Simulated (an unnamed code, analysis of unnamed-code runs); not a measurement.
**GaN (P6_3mc): the host for defect calculations**

Aim: the runs on the perfect crystal GaN (P6_3mc) that a defect calculation needs first.

Main program and level: unnamed code; plane-wave PAW DFT, PBE; relaxation of the host's cell and atoms; PAW set soft_1, in the first sound run; inputs show where later runs differ.

## Step 1: Starting point

It takes space group P6_3mc (No. 186, hexagonal). Conventional cell: a = 3.189 Å, b = 3.189 Å, c = 5.192 Å, α = 90.00°, β = 90.00°, γ = 120.00°. Nearest to Ga lie 4 N at 1.95 to 1.96 Å. Nearest to N lie 4 Ga at 1.95 to 1.96 Å. Farther neighbours and most contacts between anions are not listed.

Structure file:

```
Ga N
1.0
     3.18893    0.00000    0.00000
    -1.59447    2.76169    0.00000
     0.00000    0.00000    5.19236
Ga N
2 2
Cartesian
  1.5945 0.9206 2.5914
  0.0000 1.8411 5.1876
  1.5945 0.9206 4.5481
  0.0000 1.8411 1.9519
```

## Step 2: Host cell relaxation

Cell and atoms are relaxed together, until forces and stress fall under their thresholds.

Contents of cell/input.yaml:

```yaml
crystal:
  lattice:
    - [3.1889304, 0.0, 0.0]
    - [-1.5944652, 2.7616947, 0.0]
    - [0.0, 0.0, 5.1923572]
  atoms:
    - { symbol: Ga, position: [0.66666667, 0.33333333, 0.49908371] }
    - { symbol: Ga, position: [0.33333333, 0.66666667, 0.99908371] }
    - { symbol: "N", position: [0.66666667, 0.33333333, 0.87591629] }
    - { symbol: "N", position: [0.33333333, 0.66666667, 0.37591629] }
basis:
  ecutwfc: 420
  xc_grid: 2
hamiltonian:
  xc: pbe
  pseudopotentials: { kind: paw, paw: { folder: soft_1 } }
kpoints:
  mp_grid: { grid: [10, 10, 6] }
scf:
  occupations: { method: fixed }
  max_iter: 100
relax:
  f_tol: 0.005
  max_steps: 60
  cell: {}
output:
  forces: true
  stress: true
checkpoint:
  write: "../cell.run"
  compress: false
  write_wavefunctions: false
  write_every: 100000
```

Launch:

```console
> dft run input.yaml --threads 4 --pin off --max-ram 11304MiB --backend cpu --events-out ev --progress --plain --runs-dir out
```

Numbers of over 12 decimals in the logs are rounded to 6 here.

The program printed:

```text
[... repeated set-up lines and file paths are left out, and long positions are rounded to six places ...]
Engine: dft, aarch64-unknown-linux-gnu
Pseudopotentials: kind: paw
Pseudopotential: Ga, paw, valence charge 13, recommended cutoff 420 eV (normal), soft_1/Ga.paw
Pseudopotential: N, paw, valence charge 5, recommended cutoff 420 eV (normal), soft_1/N.paw
Functional definition: PBE
  parameter kappa = 0.804
  parameter beta = 0.066725
  exchange = pbe_x(kappa = kappa, mu = beta*pi^2/3)
  correlation = pbe_c(beta = beta)
Crystal: 4 atoms, lattice volume = 45.728 Å³
Basis set: ecut = 420 eV, 917 PW (Γ), exchange–correlation on 48×48×72 points (8 copies of the dense FFT grid, shifted against one another)
Bands: 22, of which v1, the nominal top of the filled ones, is band 18 counted from 1 (17 counted from 0)
Symmetry: 12 space group operations
Space group: P63mc (ITA 186), of the structure as read, at distance tolerance 3.6e-5 Å
k-points: 56 of 600 (time reversal used)
Non-local potential: Ga, projectors of the file, l = 0: 2, l = 1: 2, l = 2: 3, l = 3: 1
Non-local potential: N, projectors of the file, l = 0: 2, l = 1: 2, l = 2: 1
PAW form: soft (Blöchl's): semilocal exchange-correlation on the pseudo side does not see the compensation charge
PAW one-centre angular grid: Ga, 590 points (default); XC on 64 Gauss nodes
PAW one-centre angular grid: N, 110 points (default); XC on 64 Gauss nodes
Initial density: superposition of atomic densities (chi_scale 0.1, normalization cell, long waves kept (reshape's long-wave potential 0.00 eV rms))
Initial wavefunctions: pseudopotential atomic-orbital guess
Functional: x = pbe(κ = 0.804, μ = 0.219515), c = pbe(β = 0.066725)
SCF iter   1: F=—  HF=-8337.206480 eV  |F-HF|=—  |Δ(HF+E_count)|=         —  Δρ=1.13e-1  dr2=5.08e0  ethr=3.10e-3  ⟨swp⟩=4.0  Hψ=4333  notcnv=0  defer=12
preconditioner: auto → Resta (q_TF=auto, 2.622 Å⁻¹)  ε∞=4.8  [insulator: Δε(μ)=2.722 eV  Ē_g=16.858 eV  n_scr=22 (ndim 8)  ℏωp=32.9 eV  f_vac=0.000  ε∞_Penn≈4.8]
SCF iter   2: F=—  HF=-8335.924386 eV  |F-HF|=—  |Δ(HF+E_count)|=    1.28e0  Δρ=4.68e-2  dr2=5.37e-1  ethr=3.10e-3  ⟨swp⟩=2.0  Hψ=2877  notcnv=0  defer=37
SCF iter   3: F=—  HF=-8335.839376 eV  |F-HF|=—  |Δ(HF+E_count)|=   8.50e-2  Δρ=1.84e-2  dr2=1.11e-1  ethr=1.49e-3  ⟨swp⟩=2.0  Hψ=1369  notcnv=0  defer=111
SCF iter   4: F=—  HF=-8335.826474 eV  |F-HF|=—  |Δ(HF+E_count)|=   1.29e-2  Δρ=3.28e-3  dr2=6.01e-3  ethr=3.09e-4  ⟨swp⟩=3.0  Hψ=2348  notcnv=0  defer=111
SCF iter   5: F=—  HF=-8335.825028 eV  |F-HF|=—  |Δ(HF+E_count)|=   1.45e-3  Δρ=2.79e-3  dr2=2.13e-3  ethr=1.67e-5  ⟨swp⟩=2.0  Hψ=2344  notcnv=0  defer=112
SCF iter   6: F=—  HF=-8335.826477 eV  |F-HF|=—  |Δ(HF+E_count)|=   1.45e-3  Δρ=7.27e-4  dr2=1.93e-4  ethr=5.92e-6  ⟨swp⟩=2.9  Hψ=2352  notcnv=0  defer=112
SCF iter   7: F=—  HF=-8335.826642 eV  |F-HF|=—  |Δ(HF+E_count)|=   1.64e-4  Δρ=1.19e-4  dr2=7.45e-6  ethr=5.35e-7  ⟨swp⟩=2.0  Hψ=2289  notcnv=0  defer=100
SCF iter   8: F=—  HF=-8335.826648 eV  |F-HF|=—  |Δ(HF+E_count)|=   6.22e-6  Δρ=1.72e-5  dr2=1.11e-7  ethr=2.07e-8  ⟨swp⟩=2.0  Hψ=2240  notcnv=0
SCF iter   9: F=-8335.826648 eV  HF=-8335.826648 eV  |F-HF|=2.64e-9  |Δ(HF+E_count)|=   1.68e-7  Δρ=2.42e-6  dr2=2.85e-9  ethr=2.78e-10  ⟨swp⟩=4.0  Hψ=4299  notcnv=0
SCF 1 converged in 9 iterations: F = -8335.826648 eV  dr2 = 2.85e-9
  greatest PAW one-centre occupation: 0.995 electrons in one spin orbital (limit 2), on the Ga atom at site 1 (counted from 0), in its partial waves of l = 2
relax step   1: F+E_penalty+E_count = -8335.82664797 eV  Δ(F+E_penalty+E_count) = +0.000e0 eV  max|allowed force component| = 6.023e-3 eV/Å  Δτ_max = 0.0000 Å  P = +5.189 GPa  Ω = 45.728 Å³  (9 SCF iters, dr2 threshold 1.00e-7 eV, accepted)
[... the SCF cycles and remarks between the steps are left out from here to the last step ...]
relax step   2: F+E_penalty+E_count = -8335.84232762 eV  Δ(F+E_penalty+E_count) = -1.568e-2 eV  max|allowed force component| = 8.903e-4 eV/Å  Δτ_max = 0.0005 Å  P = +2.044 GPa  Ω = 46.489 Å³  energy of the carried Pulay correction = -1.397e-3 eV  (6 SCF iters, dr2 threshold 4.00e-7 eV, accepted)
relax step   3: F+E_penalty+E_count = -8335.84476510 eV  Δ(F+E_penalty+E_count) = -2.437e-3 eV  max|allowed force component| = 1.588e-3 eV/Å  Δτ_max = 0.0002 Å  P = +0.086 GPa  Ω = 46.998 Å³  energy of the carried Pulay correction = -2.318e-3 eV  (6 SCF iters, dr2 threshold 4.00e-7 eV, accepted)
relax step   4: F+E_penalty+E_count = -8335.84473147 eV  Δ(F+E_penalty+E_count) = +3.363e-5 eV  max|allowed force component| = 9.874e-4 eV/Å  Δτ_max = 0.0001 Å  P = +0.002 GPa  Ω = 47.021 Å³  energy of the carried Pulay correction = -2.359e-3 eV  (4 SCF iters, dr2 threshold 4.29e-8 eV, accepted)
relax step   5: F+E_penalty+E_count = -8335.84739801 eV  Δ(F+E_penalty+E_count) = -2.667e-3 eV  max|allowed force component| = 1.013e-3 eV/Å  Δτ_max = 0.0000 Å  P = +0.082 GPa  Ω = 47.021 Å³  stress off target by 8.26e-2 GPa  SCF on the basis re-selected at this cell (its energy is not comparable with the rows above)  (7 SCF iters)
relax step   6: F+E_penalty+E_count = -8335.84736415 eV  Δ(F+E_penalty+E_count) = +3.386e-5 eV  max|allowed force component| = 1.133e-4 eV/Å  Δτ_max = 0.0001 Å  P = +0.001 GPa  Ω = 47.043 Å³  energy of the carried Pulay correction = -3.976e-5 eV  (4 SCF iters, dr2 threshold 1.71e-8 eV, accepted)
iter 1 solved again at ethr=2.09e-8 eV; its pass at ethr=3.10e-3 eV (dr2=7.54e-6 eV) is discarded
SCF iter   1: F=—  HF=-8335.847390 eV  |F-HF|=—  |Δ(HF+E_count)|=         —  Δρ=3.37e-6  dr2=2.06e-9  ethr=2.09e-8  ⟨swp⟩=3.0  Hψ=8083  notcnv=0  defer=85
SCF iter   2: F=—  HF=-8335.847399 eV  |F-HF|=—  |Δ(HF+E_count)|=   9.04e-6  Δρ=2.33e-6  dr2=1.18e-9  ethr=5.71e-12  ⟨swp⟩=2.1  Hψ=2250  notcnv=0  defer=5
SCF iter   3: F=—  HF=-8335.847399 eV  |F-HF|=—  |Δ(HF+E_count)|=   4.95e-9  Δρ=8.16e-7  dr2=2.46e-10  ethr=3.29e-12  ⟨swp⟩=3.0  Hψ=2392  notcnv=0  defer=5
SCF iter   4: F=-8335.847399 eV  HF=-8335.847399 eV  |F-HF|=6.91e-11  |Δ(HF+E_count)|=  5.57e-10  Δρ=2.48e-7  dr2=2.28e-11  ethr=1.00e-12  ⟨swp⟩=3.0  Hψ=5289  notcnv=0
SCF 7 converged in 4 iterations: F = -8335.847399 eV  dr2 = 2.28e-11
relax step   7: F+E_penalty+E_count = -8335.84739916 eV  Δ(F+E_penalty+E_count) = -3.501e-5 eV  max|allowed force component| = 1.194e-4 eV/Å  Δτ_max = 0.0000 Å  P = +0.001 GPa  Ω = 47.043 Å³  stress off target by 1.57e-3 GPa  SCF on the basis re-selected at this cell (its energy is not comparable with the rows above)  (4 SCF iters)
basis re-selected at this cell: Δ(F+E_penalty+E_count) = -3.501e-5 eV, ΔP = +0.000 GPa vs the last step (what re-selecting the basis moved, of the pressure what is left beyond the Pulay correction that the steps carried, after the strain that the cell walked [...]
SCF converged after 4 iterations
Free energy (F): -8335.847399 eV
Harris-Foulkes:  -8335.847399 eV  (|F-HF|=6.91e-11)
Internal energy: -8335.847399 eV  (E = F + TS)
E sigma→0 (E₀):  -8335.847399 eV
Fermi energy:    9.247094 eV
--- Per-component energies (eV) ---
  E_band       = -24.505079
  E_kinetic    = 479.584136
  E_local      = -2878.914602  (includes V_loc(G=0)·N_el)
  E_nonlocal   = -109.535230
  E_hartree    = 1808.695761
  E_xc         = -243.921178
  E_vxc        = -260.928162  (∫ρ·V_xc dr)
  E_paw        = -4249.070292  (= ΣΔE_a)
  E_vpaw       = -872.104482  (= ΣTr[D̂ρ^β])
  E_aug_tail   = 0.001625  (compensation charges beyond the density's cutoff)
  E_ewald      = -3142.687619
  E_smearing   = -0.000000  (= −TS)
  E_closure    = -0.000000  (closes the sum)
  Σ components = -8335.847399   (vs F -8335.847399, Δ=0.00e0)
--- Forces (eV/Å), atoms counted from 1 ---
  atom   1  Ga     0.00000000    -0.00000000    -0.00011929
  atom   2  Ga     0.00000000     0.00000000    -0.00011929
  atom   3  N      0.00000000     0.00000000     0.00011958
  atom   4  N      0.00000000    -0.00000000     0.00011958
  max |Σ_I F_I| component: 5.77e-7 eV/Å
--- Stress (GPa, compression-positive) ---
        0.001566       0.000000       0.000000
        0.000000       0.001566       0.000000
        0.000000       0.000000       0.001169
  P = ⅓ Tr σ = 0.0014 GPa (0.014 kbar)
--- Relaxed structure (5 steps of the walk, 5 accepted, 2 SCFs on fresh bases) ---
  F+E_penalty+E_count = -8335.84739916 eV   max|allowed force component| = 1.194e-4 eV/Å   (the final SCF, on the basis selected at the relaxed cell)
  cell:  # Å, volume = 47.0429 Å³
    - [3.218621, 0, 0]
    - [-1.609311, 2.787408, 9.794551838994244e-19]
    - [0, 1.8415073693167235e-18, 5.243534]
  atoms:
    - { symbol: Ga, position: [0.666667, 0.333333, 0.499137] }
    - { symbol: Ga, position: [0.333333, 0.666667, 0.999137] }
    - { symbol: N, position: [0.666667, 0.333333, 0.875863] }
    - { symbol: N, position: [0.333333, 0.666667, 0.375863] }
```

Elapsed: 10 s, on 4 threads of Arm Neoverse V1, shared host; peak memory 0.39 GiB; 38 s of CPU time.

Relaxation path:

```
step  energy less that of the first step (eV)  largest force component (eV/Å)  pressure (GPa)  volume (Å³)
   1                                   0.0000                          0.0060            5.19        45.73
   2                                  -0.0157                          0.0009            2.04        46.49
   3                                  -0.0181                          0.0016            0.09        47.00
   4                                  -0.0181                          0.0010            0.00        47.02
   5                                  -0.0207                          0.0010            0.08        47.02
   6                                  -0.0207                          0.0001            0.00        47.04
  7*                                  -0.0208                          0.0001            0.00        47.04
```

Relaxation steps marked * repeat the geometry before them on a plane-wave basis chosen anew for their cell, so energy and pressure can jump there. The log counts 2 steps on a newly chosen plane-wave basis, not all of them marked here; energy and pressure can jump at such steps.

The run keeps the 12 symmetry operations that it works with, so distortions that break them were not tested.

```
conventional cell, symmetrised  before  after  change
                         a (Å)   3.189  3.219  +0.9 %
                         b (Å)   3.189  3.219  +0.9 %
                         c (Å)   5.192  5.244  +1.0 %
              volume (Å³/atom)   11.43  11.76  +2.9 %
```

Final coordinates:

```
Ga N
1.0
     3.21862    0.00000    0.00000
    -1.60931    2.78741    0.00000
     0.00000    0.00000    5.24353
Ga N
2 2
Direct
  0.66667 0.33333 0.49914
  0.33333 0.66667 0.99914
  0.66667 0.33333 0.87586
  0.33333 0.66667 0.37586
```

Numbers from this step:

```
pressure : 0.001433 GPa
```

The relaxation ends with a largest force component of 1.2e-4 eV/Å and a pressure of 0.00 GPa.

## Step 3: Primitive cell on a dense mesh

A dense mesh gives the host's converged energy, against which the supercell's sampling is tested.

This step: plane-wave PAW DFT, PBE; single point of the host's primitive cell on a dense mesh; PAW set soft_1 (unnamed code).

Contents of dense/input.yaml:

```yaml
crystal:
  lattice:
    - [3.2186213459, 0.0, 0.0]
    - [-1.609310673, 2.7874078507, 0.0]
    - [0.0, 0.0, 5.243533999]
  atoms:
    - { symbol: Ga, position: [0.6666666667, 0.3333333333, 0.4991368665] }
    - { symbol: Ga, position: [0.3333333333, 0.6666666667, 0.9991368665] }
    - { symbol: "N", position: [0.6666666667, 0.3333333333, 0.8758631335] }
    - { symbol: "N", position: [0.3333333333, 0.6666666667, 0.3758631335] }
basis:
  ecutwfc: 420
  xc_grid: 2
hamiltonian:
  xc: pbe
  pseudopotentials: { kind: paw, paw: { folder: soft_1 } }
kpoints:
  mp_grid: { grid: [10, 10, 6] }
scf:
  occupations: { method: fermi_dirac, width: 0.01 }
  max_iter: 80
```

The program printed:

```text
[...]
Crystal: 4 atoms, lattice volume = 47.043 Å³
Basis set: ecut = 420 eV, 941 PW (Γ), exchange–correlation on 48×48×72 points (8 copies of the dense FFT grid, shifted against one another)
Bands: 22, of which v1, the nominal top of the filled ones, is band 18 counted from 1 (17 counted from 0)
Symmetry: 12 space group operations
[...]
k-points: 56 of 600 (time reversal used)
[...]
SCF iter   1: F=—  HF=-8337.150489 eV  |F-HF|=—  |Δ(HF+E_count)|=         —  Δρ=1.09e-1  dr2=4.85e0  ethr=3.10e-3  ⟨swp⟩=4.8  Hψ=5003  notcnv=0
[...]
SCF iter   9: F=-8335.847399 eV  HF=-8335.847399 eV  |F-HF|=3.15e-9  |Δ(HF+E_count)|=   1.57e-7  Δρ=2.47e-6  dr2=3.15e-9  ethr=2.78e-10  ⟨swp⟩=2.1  Hψ=2501  notcnv=0
SCF 1 converged in 9 iterations: F = -8335.847399 eV  dr2 = 3.15e-9
[...]
SCF converged after 9 iterations
Free energy (F): -8335.847399 eV
[...]
Internal energy: -8335.847399 eV  (E = F + TS)
E sigma→0 (E₀):  -8335.847399 eV
Fermi energy:    10.105832 eV
[...]
```

Elapsed: 1.7 s, on 4 threads; peak memory 0.36 GiB.

(Part 1 of 3 ends here.)

[Logs are printed without paths, hosts, clocks, repeated set-up lines and the standing remarks that a program may print on its own settings, such as how far it seeks lower states.]

[Hosts, paths, dates, database ids (printed as entryN), source tags and the programs' standing remarks are cut or masked in the printed files.]

[Runs of the host that timed out are not shown.]

[For some hosts the program warned that the k-mesh of the response run may be too coarse for force constants and the static dielectric constant; such warnings are not always shown.]

[The program warned that the k-mesh of a response run behind this text may be too coarse: force constants, and the static dielectric constant and all else formed from them, are not shown converged.]
